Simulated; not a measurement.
# Collinear magnetic orders of TiClO, part 2 of 2

Does TiClO prefer parallel or opposed moments?

Plane-wave spin-polarised DFT; first run at PBE with U = 3 eV on Ti d; each input names its own settings.

So far, largest site moment (μB): step 2 (order 1, typed as ferro ++) 0.681; step 3 (run 2 (antiferro +−)) 0.678; step 4 (run 3 (antiferro q=(1/2,1/2,0) +−+−)) 0.657.

The database entry behind the starting cell differs from later determinations by our own check (old inner coordinates), so it need not match the best structure at ambient conditions.

### Step 5. Order 4, typed as antiferro q=(0,1/2,0) +−+−

Level of this step: PBE with U = 3 eV on Ti d; plane-wave spin-polarised DFT, collinear, default PAW files, self-consistent single point.

A self-consistent run from these starting moments shows which magnetic state they lead to.

The shells start from the occupation matrices of the lowest run so far, in the hope that the orders share one orbital state.

The cell is doubled to 12 atoms to hold this order.

This run holds the same structure in another cell (a 6.760 → 3.380 Å, b 5.078 → 7.580 Å, γ 48.3 → 90.0°).

File input.yaml:

```yaml
crystal:
  lattice:
    - [3.38, 0.0, 0.0]
    - [0.0, 7.58, 0.0]
    - [0.0, 0.0, 8.03]
  atoms:
    - { symbol: Ti, position: [0.0, 0.25, 0.122], spin: 1.0 }
    - { symbol: Ti, position: [0.0, 0.75, 0.122], spin: -1.0 }
    - { symbol: Ti, position: [0.5, 0.0, 0.878], spin: 1.0 }
    - { symbol: Ti, position: [0.5, 0.5, 0.878], spin: -1.0 }
    - { symbol: Cl, position: [0.5, 0.25, 0.32] }
    - { symbol: Cl, position: [0.5, 0.75, 0.32] }
    - { symbol: Cl, position: [0.0, 0.0, 0.68] }
    - { symbol: Cl, position: [0.0, 0.5, 0.68] }
    - { symbol: O, position: [0.5, 0.25, 0.935] }
    - { symbol: O, position: [0.5, 0.75, 0.935] }
    - { symbol: O, position: [0.0, 0.0, 0.065] }
    - { symbol: O, position: [0.0, 0.5, 0.065] }
magnetization:
  spin_polarized: true
kpoints:
  mp_grid: { grid: [8, 3, 4] }
hamiltonian:
  xc: pbe
  hubbard:
    occupation_matrices:
      a0_more:
        matrix:
          - [0.8326, 0.0, 0.0, -0.2925, 0.0021]
          - [0.0, 0.2031, 0.001, 0.0, 0.0]
          - [0.0, 0.001, 0.1278, 0.0, 0.0]
          - [-0.2925, 0.0, 0.0, 0.3961, -0.0006]
          - [0.0021, 0.0, 0.0, -0.0006, 0.1181]
      a0_less:
        matrix:
          - [0.1009, 0.0, 0.0, 0.0704, 0.0001]
          - [0.0, 0.1954, -0.0008, 0.0, 0.0]
          - [0.0, -0.0008, 0.1148, 0.0, 0.0]
          - [0.0704, 0.0, 0.0, 0.1952, -0.0004]
          - [0.0001, 0.0, 0.0, -0.0004, 0.1051]
      a1_more:
        matrix:
          - [0.8326, 0.0, 0.0, -0.2925, 0.0021]
          - [0.0, 0.2031, 0.001, 0.0, 0.0]
          - [0.0, 0.001, 0.1278, 0.0, 0.0]
          - [-0.2925, 0.0, 0.0, 0.3961, -0.0006]
          - [0.0021, 0.0, 0.0, -0.0006, 0.1181]
      a1_less:
        matrix:
          - [0.1009, 0.0, 0.0, 0.0704, 0.0001]
          - [0.0, 0.1954, -0.0008, 0.0, 0.0]
          - [0.0, -0.0008, 0.1148, 0.0, 0.0]
          - [0.0704, 0.0, 0.0, 0.1952, -0.0004]
          - [0.0001, 0.0, 0.0, -0.0004, 0.1051]
    sites:
      - { site: 0, l: d, u_eff: 3.0, starting_ns: [{ spin: up, occupation_matrix: a0_more }, { spin: down, occupation_matrix: a0_less }] }
      - { site: 1, l: d, u_eff: 3.0, starting_ns: [{ spin: up, occupation_matrix: a0_less }, { spin: down, occupation_matrix: a0_more }] }
      - { site: 2, l: d, u_eff: 3.0, starting_ns: [{ spin: up, occupation_matrix: a1_more }, { spin: down, occupation_matrix: a1_less }] }
      - { site: 3, l: d, u_eff: 3.0, starting_ns: [{ spin: up, occupation_matrix: a1_less }, { spin: down, occupation_matrix: a1_more }] }
scf:
  occupations: { method: fermi_dirac, width: 0.1 }
  lower_state_search: "off"
checkpoint:
  write: ground.run
  compress: false
  write_wavefunctions: false
  write_every: 100000
```

Command:

```bash
$ dft run input.yaml --threads 4 --pin off --max-ram 8192MiB --backend cpu --events-out ev --progress --plain --runs-dir out
```

Numbers of over 12 decimals in the logs are rounded to 6 here.

The log of the run:

```text
[...]
Free energy (F): -16595.865446 eV
[...]
Internal energy: -16595.865397 eV  (E = F + TS)
E sigma→0 (E₀):  -16595.865422 eV
Entropy (-TS):   -0.000049 eV (-0.004 meV/atom)
Fermi energy:    7.721387 eV
[...]
--- Specified on-site occupations, and those of the state reported ---
  electrons in the specified blocks: 9.5564 specified, 9.5506 found
[...]
Occupation matrices written to <dir>
[key lines of the parts left out:]
SCF converged after 16 iterations
Magnetization: 0.0000 μB (50.0000 up, 50.0000 down)
```

It took 22 s on 4 threads of Arm Neoverse V1, shared host; peak memory 1.4 GiB; 86 s of CPU time.

The run ends antiferromagnetic, with moments up to 0.680 μB.

### Step 6. Order 5, typed as antiferro q=(1/2,0,0) +−+−

The density is converged from the given moments; the state reached depends on that start.

To compare like with like, the orbital state of the lowest run so far is carried over.

This order needs a doubled cell of 12 atoms.

This run holds the same structure in another cell (a 3.380 → 6.760 Å, b 7.580 → 3.790 Å).

input.yaml, the sections that differ from step 5:

```yaml
crystal:
  lattice:
    - [6.76, 0.0, 0.0]
    - [0.0, 3.79, 0.0]
    - [0.0, 0.0, 8.03]
  atoms:
    - { symbol: Ti, position: [0.0, 0.5, 0.122], spin: 1.0 }
    - { symbol: Ti, position: [0.5, 0.5, 0.122], spin: -1.0 }
    - { symbol: Ti, position: [0.25, 0.0, 0.878], spin: 1.0 }
    - { symbol: Ti, position: [0.75, 0.0, 0.878], spin: -1.0 }
    - { symbol: Cl, position: [0.25, 0.5, 0.32] }
    - { symbol: Cl, position: [0.75, 0.5, 0.32] }
    - { symbol: Cl, position: [0.0, 0.0, 0.68] }
    - { symbol: Cl, position: [0.5, 0.0, 0.68] }
    - { symbol: O, position: [0.25, 0.5, 0.935] }
    - { symbol: O, position: [0.75, 0.5, 0.935] }
    - { symbol: O, position: [0.0, 0.0, 0.065] }
    - { symbol: O, position: [0.5, 0.0, 0.065] }
kpoints:
  mp_grid: { grid: [4, 6, 4] }
# magnetization, hamiltonian, scf, checkpoint: as in step 5
```

The log of the run:

```text
[...]
Crystal: 12 atoms, lattice volume = 205.732 Å³
Basis set: ecut = 420 eV, 4045 PW (Γ)
Bands: 64, of which v1, the nominal top of the filled ones, is band 50 counted from 1 (49 counted from 0)
Symmetry: 2 space group operations
k-points: 52 of 96
[...]
Starting moments: Σ|m| = 4 μB on 4 of 12 sites
[...]
Free energy (F): -16595.957446 eV
[...]
Internal energy: -16595.957397 eV  (E = F + TS)
E sigma→0 (E₀):  -16595.957421 eV
Entropy (-TS):   -0.000049 eV (-0.004 meV/atom)
Fermi energy:    7.597134 eV
[...]
--- Specified on-site occupations, and those of the state reported ---
  electrons in the specified blocks: 9.5564 specified, 9.5567 found
[...]
Occupation matrices written to <dir>
[key lines of the parts left out:]
SCF converged after 16 iterations
Magnetization: 0.0000 μB (50.0000 up, 50.0000 down)
```

Wall time 25 s (4 threads); peak memory 1.4 GiB.

The run ends antiferromagnetic, with moments up to 0.656 μB, 7.64 meV an atom below the first run in free energy.

### Step 7. Run 6 (antiferro q=(1/2,1/2,0) +−+−)

The same order again, its shells started from the orbital state of the lowest run.

File input.yaml:

```yaml
crystal:
  lattice:
    - [6.76, 0.0, 0.0]
    - [3.38, 3.79, 0.0]
    - [0.0, 0.0, 8.03]
  atoms:
    - { symbol: Ti, position: [0.75, 0.5, 0.122], spin: 1.0 }
    - { symbol: Ti, position: [0.25, 0.5, 0.122], spin: -1.0 }
    - { symbol: Ti, position: [0.25, 0.0, 0.878], spin: 1.0 }
    - { symbol: Ti, position: [0.75, 0.0, 0.878], spin: -1.0 }
    - { symbol: Cl, position: [0.0, 0.5, 0.32] }
    - { symbol: Cl, position: [0.5, 0.5, 0.32] }
    - { symbol: Cl, position: [0.0, 0.0, 0.68] }
    - { symbol: Cl, position: [0.5, 0.0, 0.68] }
    - { symbol: O, position: [0.0, 0.5, 0.935] }
    - { symbol: O, position: [0.5, 0.5, 0.935] }
    - { symbol: O, position: [0.0, 0.0, 0.065] }
    - { symbol: O, position: [0.5, 0.0, 0.065] }
magnetization:
  spin_polarized: true
kpoints:
  mp_grid: { grid: [5, 6, 3] }
hamiltonian:
  xc: pbe
  hubbard:
    occupation_matrices:
      a0_more:
        matrix:
          - [0.8324, -0.0017, 0.0, -0.2923, 0.0001]
          - [-0.0017, 0.2031, 0.0, 0.0005, 0.0]
          - [0.0, 0.0, 0.1275, 0.0, -0.0008]
          - [-0.2923, 0.0005, 0.0, 0.3968, 0.0]
          - [0.0001, 0.0, -0.0008, 0.0, 0.118]
      a0_less:
        matrix:
          - [0.1005, 0.0001, 0.0, 0.0701, 0.0]
          - [0.0001, 0.1954, 0.0, 0.0004, 0.0]
          - [0.0, 0.0, 0.1151, 0.0, 0.0005]
          - [0.0701, 0.0004, 0.0, 0.1951, 0.0]
          - [0.0, 0.0, 0.0005, 0.0, 0.1052]
      a1_more:
        matrix:
          - [0.8324, -0.0017, 0.0, -0.2923, 0.0001]
          - [-0.0017, 0.2031, 0.0, 0.0005, 0.0]
          - [0.0, 0.0, 0.1275, 0.0, -0.0008]
          - [-0.2923, 0.0005, 0.0, 0.3968, 0.0]
          - [0.0001, 0.0, -0.0008, 0.0, 0.118]
      a1_less:
        matrix:
          - [0.1005, 0.0001, 0.0, 0.0701, 0.0]
          - [0.0001, 0.1954, 0.0, 0.0004, 0.0]
          - [0.0, 0.0, 0.1151, 0.0, 0.0005]
          - [0.0701, 0.0004, 0.0, 0.1951, 0.0]
          - [0.0, 0.0, 0.0005, 0.0, 0.1052]
    sites:
      - { site: 0, l: d, u_eff: 3.0, starting_ns: [{ spin: up, occupation_matrix: a0_more }, { spin: down, occupation_matrix: a0_less }] }
      - { site: 1, l: d, u_eff: 3.0, starting_ns: [{ spin: up, occupation_matrix: a0_less }, { spin: down, occupation_matrix: a0_more }] }
      - { site: 2, l: d, u_eff: 3.0, starting_ns: [{ spin: up, occupation_matrix: a1_more }, { spin: down, occupation_matrix: a1_less }] }
      - { site: 3, l: d, u_eff: 3.0, starting_ns: [{ spin: up, occupation_matrix: a1_less }, { spin: down, occupation_matrix: a1_more }] }
scf:
  occupations: { method: fermi_dirac, width: 0.1 }
  lower_state_search: "off"
checkpoint:
  write: ground.run
  compress: false
  write_wavefunctions: false
  write_every: 100000
```

The log of the run:

```text
[...]
Crystal: 12 atoms, lattice volume = 205.732 Å³
Basis set: ecut = 420 eV, 4037 PW (Γ)
Bands: 64, of which v1, the nominal top of the filled ones, is band 50 counted from 1 (49 counted from 0)
Symmetry: 2 space group operations
k-points: 46 of 90
[...]
Starting moments: Σ|m| = 4 μB on 4 of 12 sites
[...]
Free energy (F): -16595.956434 eV
[...]
Internal energy: -16595.956403 eV  (E = F + TS)
E sigma→0 (E₀):  -16595.956418 eV
Entropy (-TS):   -0.000032 eV (-0.003 meV/atom)
Fermi energy:    7.642235 eV
[...]
--- Specified on-site occupations, and those of the state reported ---
  electrons in the specified blocks: 9.5564 specified, 9.5566 found
[...]
Occupation matrices written to <dir>
[key lines of the parts left out:]
SCF converged after 16 iterations
Magnetization: 0.0000 μB (50.0000 up, 50.0000 down)
```

Wall time 20 s (4 threads); peak memory 1.4 GiB; 78 s of CPU time.

The run ends antiferromagnetic, with moments up to 0.657 μB, 7.56 meV an atom below the first run in free energy.

It ends on the same state as the earlier run of this order.

### Step 8. Start 7: antiferro +−

The same order again, its shells started from the orbital state of the lowest run.

File input.yaml:

```yaml
crystal:
  lattice:
    - [3.38, 0.0, 0.0]
    - [0.0, 3.79, 0.0]
    - [0.0, 0.0, 8.03]
  atoms:
    - { symbol: Ti, position: [0.0, 0.5, 0.122], spin: 1.0 }
    - { symbol: Ti, position: [0.5, 0.0, 0.878], spin: -1.0 }
    - { symbol: Cl, position: [0.5, 0.5, 0.32] }
    - { symbol: Cl, position: [0.0, 0.0, 0.68] }
    - { symbol: O, position: [0.5, 0.5, 0.935] }
    - { symbol: O, position: [0.0, 0.0, 0.065] }
magnetization:
  spin_polarized: true
kpoints:
  mp_grid: { grid: [8, 6, 4] }
hamiltonian:
  xc: pbe
  hubbard:
    occupation_matrices:
      a0_more:
        matrix:
          - [0.8324, -0.0017, 0.0, -0.2923, 0.0001]
          - [-0.0017, 0.2031, 0.0, 0.0005, 0.0]
          - [0.0, 0.0, 0.1275, 0.0, -0.0008]
          - [-0.2923, 0.0005, 0.0, 0.3968, 0.0]
          - [0.0001, 0.0, -0.0008, 0.0, 0.118]
      a0_less:
        matrix:
          - [0.1005, 0.0001, 0.0, 0.0701, 0.0]
          - [0.0001, 0.1954, 0.0, 0.0004, 0.0]
          - [0.0, 0.0, 0.1151, 0.0, 0.0005]
          - [0.0701, 0.0004, 0.0, 0.1951, 0.0]
          - [0.0, 0.0, 0.0005, 0.0, 0.1052]
      a1_more:
        matrix:
          - [0.8324, -0.0017, 0.0, -0.2923, 0.0001]
          - [-0.0017, 0.2031, 0.0, 0.0005, 0.0]
          - [0.0, 0.0, 0.1275, 0.0, -0.0008]
          - [-0.2923, 0.0005, 0.0, 0.3968, 0.0]
          - [0.0001, 0.0, -0.0008, 0.0, 0.118]
      a1_less:
        matrix:
          - [0.1005, 0.0001, 0.0, 0.0701, 0.0]
          - [0.0001, 0.1954, 0.0, 0.0004, 0.0]
          - [0.0, 0.0, 0.1151, 0.0, 0.0005]
          - [0.0701, 0.0004, 0.0, 0.1951, 0.0]
          - [0.0, 0.0, 0.0005, 0.0, 0.1052]
    sites:
      - { site: 0, l: d, u_eff: 3.0, starting_ns: [{ spin: up, occupation_matrix: a0_more }, { spin: down, occupation_matrix: a0_less }] }
      - { site: 1, l: d, u_eff: 3.0, starting_ns: [{ spin: up, occupation_matrix: a1_less }, { spin: down, occupation_matrix: a1_more }] }
scf:
  occupations: { method: fermi_dirac, width: 0.1 }
  lower_state_search: "off"
checkpoint:
  write: ground.run
  compress: false
  write_wavefunctions: false
  write_every: 100000
```

The log of the run:

```text
[...]
Crystal: 6 atoms, lattice volume = 102.866 Å³
Basis set: ecut = 420 eV, 2029 PW (Γ)
Bands: 32, of which v1, the nominal top of the filled ones, is band 25 counted from 1 (24 counted from 0)
Symmetry: 1 space group operations
k-points: 100 of 192 (time reversal used)
[...]
Starting moments: Σ|m| = 2 μB on 2 of 6 sites
[...]
Free energy (F): -8297.933879 eV
[...]
Internal energy: -8297.933848 eV  (E = F + TS)
E sigma→0 (E₀):  -8297.933864 eV
Entropy (-TS):   -0.000031 eV (-0.005 meV/atom)
Fermi energy:    7.696180 eV
[...]
--- Specified on-site occupations, and those of the state reported ---
  electrons in the specified blocks: 4.7782 specified, 4.7744 found
[...]
Occupation matrices written to <dir>
[key lines of the parts left out:]
SCF converged after 14 iterations
Magnetization: 0.0000 μB (25.0000 up, 25.0000 down)
```

It took 27 s on 4 threads; peak memory 0.83 GiB; 1.7 min of CPU time.

The run ends antiferromagnetic, with moments up to 0.678 μB, 0.165 meV an atom below the first run in free energy.

It ends on the same state as the earlier run of this order.

### Step 9. Start 8: ferro ++

An open shell under U can end in several orbital states, so this order is run again from the occupation matrices of the lowest run so far.

input.yaml, as its differences from that of step 8:

```diff
@@ -7,3 +7,3 @@
     - { symbol: Ti, position: [0.0, 0.5, 0.122], spin: 1.0 }
-    - { symbol: Ti, position: [0.5, 0.0, 0.878], spin: -1.0 }
+    - { symbol: Ti, position: [0.5, 0.0, 0.878], spin: 1.0 }
     - { symbol: Cl, position: [0.5, 0.5, 0.32] }
@@ -50,3 +50,3 @@
       - { site: 0, l: d, u_eff: 3.0, starting_ns: [{ spin: up, occupation_matrix: a0_more }, { spin: down, occupation_matrix: a0_less }] }
-      - { site: 1, l: d, u_eff: 3.0, starting_ns: [{ spin: up, occupation_matrix: a1_less }, { spin: down, occupation_matrix: a1_more }] }
+      - { site: 1, l: d, u_eff: 3.0, starting_ns: [{ spin: up, occupation_matrix: a1_more }, { spin: down, occupation_matrix: a1_less }] }
 scf:
```

The log of the run:

```text
[...]
Crystal: 6 atoms, lattice volume = 102.866 Å³
Basis set: ecut = 420 eV, 2029 PW (Γ)
Bands: 32, of which v1, the nominal top of the filled ones, is band 25 counted from 1 (24 counted from 0)
Symmetry: 2 space group operations
k-points: 100 of 192
[...]
Starting moments: Σ|m| = 2 μB on 2 of 6 sites
[...]
Free energy (F): -8297.932886 eV
[...]
Internal energy: -8297.932842 eV  (E = F + TS)
E sigma→0 (E₀):  -8297.932864 eV
Entropy (-TS):   -0.000044 eV (-0.007 meV/atom)
Fermi energy:    7.656422 eV
[...]
--- Specified on-site occupations, and those of the state reported ---
  electrons in the specified blocks: 4.7782 specified, 4.7762 found
[...]
Occupation matrices written to <dir>
[key lines of the parts left out:]
SCF converged after 14 iterations
Magnetization: 2.0000 μB (26.0000 up, 24.0000 down)
```

The job ended after 15 s (4 threads; peak memory 0.84 GiB).

The run ends ferromagnetic, with moments up to 0.681 μB.

It ends on the same state as the earlier run of this order.

### Step 10. Run 9 (antiferro q=(0,1/2,0) +−+−)

An open shell under U can end in several orbital states, so this order is run again from the occupation matrices of the lowest run so far.

input.yaml, as its differences from that of step 9:

```diff
@@ -3,11 +3,17 @@
     - [3.38, 0.0, 0.0]
-    - [0.0, 3.79, 0.0]
+    - [0.0, 7.58, 0.0]
     - [0.0, 0.0, 8.03]
   atoms:
-    - { symbol: Ti, position: [0.0, 0.5, 0.122], spin: 1.0 }
+    - { symbol: Ti, position: [0.0, 0.25, 0.122], spin: 1.0 }
+    - { symbol: Ti, position: [0.0, 0.75, 0.122], spin: -1.0 }
     - { symbol: Ti, position: [0.5, 0.0, 0.878], spin: 1.0 }
-    - { symbol: Cl, position: [0.5, 0.5, 0.32] }
+    - { symbol: Ti, position: [0.5, 0.5, 0.878], spin: -1.0 }
+    - { symbol: Cl, position: [0.5, 0.25, 0.32] }
+    - { symbol: Cl, position: [0.5, 0.75, 0.32] }
     - { symbol: Cl, position: [0.0, 0.0, 0.68] }
-    - { symbol: O, position: [0.5, 0.5, 0.935] }
+    - { symbol: Cl, position: [0.0, 0.5, 0.68] }
+    - { symbol: O, position: [0.5, 0.25, 0.935] }
+    - { symbol: O, position: [0.5, 0.75, 0.935] }
     - { symbol: O, position: [0.0, 0.0, 0.065] }
+    - { symbol: O, position: [0.0, 0.5, 0.065] }
 magnetization:
@@ -15,3 +21,3 @@
 kpoints:
-  mp_grid: { grid: [8, 6, 4] }
+  mp_grid: { grid: [8, 3, 4] }
 hamiltonian:
@@ -50,3 +56,5 @@
       - { site: 0, l: d, u_eff: 3.0, starting_ns: [{ spin: up, occupation_matrix: a0_more }, { spin: down, occupation_matrix: a0_less }] }
-      - { site: 1, l: d, u_eff: 3.0, starting_ns: [{ spin: up, occupation_matrix: a1_more }, { spin: down, occupation_matrix: a1_less }] }
+      - { site: 1, l: d, u_eff: 3.0, starting_ns: [{ spin: up, occupation_matrix: a0_less }, { spin: down, occupation_matrix: a0_more }] }
+      - { site: 2, l: d, u_eff: 3.0, starting_ns: [{ spin: up, occupation_matrix: a1_more }, { spin: down, occupation_matrix: a1_less }] }
+      - { site: 3, l: d, u_eff: 3.0, starting_ns: [{ spin: up, occupation_matrix: a1_less }, { spin: down, occupation_matrix: a1_more }] }
 scf:
```

The log of the run:

```text
[...]
Crystal: 12 atoms, lattice volume = 205.732 Å³
Basis set: ecut = 420 eV, 4049 PW (Γ)
Bands: 64, of which v1, the nominal top of the filled ones, is band 50 counted from 1 (49 counted from 0)
Symmetry: 2 space group operations
k-points: 50 of 96
[...]
Starting moments: Σ|m| = 4 μB on 4 of 12 sites
[...]
Free energy (F): -16595.865446 eV
[...]
Internal energy: -16595.865397 eV  (E = F + TS)
E sigma→0 (E₀):  -16595.865422 eV
Entropy (-TS):   -0.000049 eV (-0.004 meV/atom)
Fermi energy:    7.721388 eV
[...]
--- Specified on-site occupations, and those of the state reported ---
  electrons in the specified blocks: 9.5564 specified, 9.5506 found
[...]
Occupation matrices written to <dir>
[key lines of the parts left out:]
SCF converged after 16 iterations
Magnetization: 0.0000 μB (50.0000 up, 50.0000 down)
```

Elapsed: 22 s, on 4 threads; peak memory 1.4 GiB; 86 s of CPU time.

The run ends antiferromagnetic, with moments up to 0.680 μB.

It ends on the same state as the earlier run of this order.

### Step 11. Ranking

Lowest of the starts tried; no proof of the ground state. Ranking, by row:

| typed order | final state | order kept | energy over the lowest (meV an atom) | energy (meV a magnetic atom) | largest moment (μB) | net moment (μB a cell) | atoms |
| --- | --- | --- | --- | --- | --- | --- | --- |
| antiferro q=(1/2,0,0) +-+- | antiferromagnetic | yes | 0 | 0 | 0.656 | 0 | 12 |
| antiferro q=(1/2,1/2,0) +-+- | antiferromagnetic | yes | 0.084 | 0.253 | 0.657 | 0 | 12 |
| antiferro +- | antiferromagnetic | yes | 7.474 | 22.42 | 0.678 | 0 | 6 |
| ferro ++ | ferromagnetic | yes | 7.639 | 22.92 | 0.681 | 2 | 6 |
| antiferro q=(0,1/2,0) +-+- | antiferromagnetic | yes | 7.667 | 23 | 0.68 | 0 | 12 |

### Step 12. Against a Heisenberg model

Couplings from a run on the lowest state (constrained moments), the nearest shells, then any above a tenth of the largest J:

| pair | distance (Å) | mean J (meV) | range within the shell (meV) |
| --- | --- | --- | --- |
| Ti–Ti | 3.21 | -0.0529 | 0.25 |
| Ti–Ti | 3.38 | -5.47 | 0 |
| Ti–Ti | 3.79 | 0.0733 | 0 |
| Ti–Ti | 5.08 | -0.00218 | 0 |
| Ti–Ti | 5.76 | 0.0257 | 0.0062 |
| Ti–Ti | 6.25 | 0.0121 | 0 |
| Ti–Ti | 6.58 | 0.00447 | 0 |
| Ti–Ti | 6.76 | 0.0193 | 0 |

With E = −Σ J e·e over ordered pairs, summed pair by pair out to 10.50 Å, the orders cost (meV a magnetic atom):

| typed order | self-consistent | from the couplings |
| --- | --- | --- |
| antiferro q=(1/2,0,0) +-+- | 0.0 | 0.0 |
| antiferro q=(1/2,1/2,0) +-+- | 0.3 | 0.8 |
| antiferro +- | 22.4 | 22.4 |
| ferro ++ | 22.9 | 22.5 |
| antiferro q=(0,1/2,0) +-+- | 23.0 | 22.7 |

### Step 13. What came out

| Property | Result |
| --- | --- |
| lowest state found | antiferromagnetic (typed antiferro q=(1/2,0,0) +−+−) |
| largest site moment in that state | 0.656 μB |
| net moment a cell in that state | 0 μB |
| next state | antiferromagnetic, 0.253 meV a magnetic atom higher |

Of the runs that finished, the antiferromagnetic state from the start «antiferro q=(1/2,0,0) +−+−» lies lowest, with moments up to 0.656 μB, 0.25 meV a magnetic atom below the next, another antiferromagnetic state. The two lowest states lie so close that the mesh, the functional or spin–orbit coupling could swap them. The moments on Ti change by no more than 4 % between the orders, so they keep their size. The couplings rank the orders as the self-consistent runs do; the largest miss is 0.576 meV, on an order at 0.253 meV.

**Limits.** The k meshes of the cells are not all equivalent, which blurs small differences. Only 5 distinct end states were reached, which is no proof of the ground state: further patterns and wavevectors are not in the ranking. The cell is a database entry; whether it is the phase that this substance takes at low temperature was not checked, so the results belong to this structure alone. The program's own search for lower states was off in the run that this rests on.

[Logs and program files are shortened in this print: banners, set-up blocks, solver, clock and traceback lines can be left out without a mark of their own.]

[Logs are printed without paths, hosts, clocks, repeated set-up lines and the standing remarks that a program may print on its own settings, such as how far it seeks lower states.]

[Hosts, paths, dates, database ids (printed as entryN), source tags and the programs' standing remarks are cut or masked in the printed files.]

[Where a cell is said to come from a database of computed structures, the database is the Materials Project.]
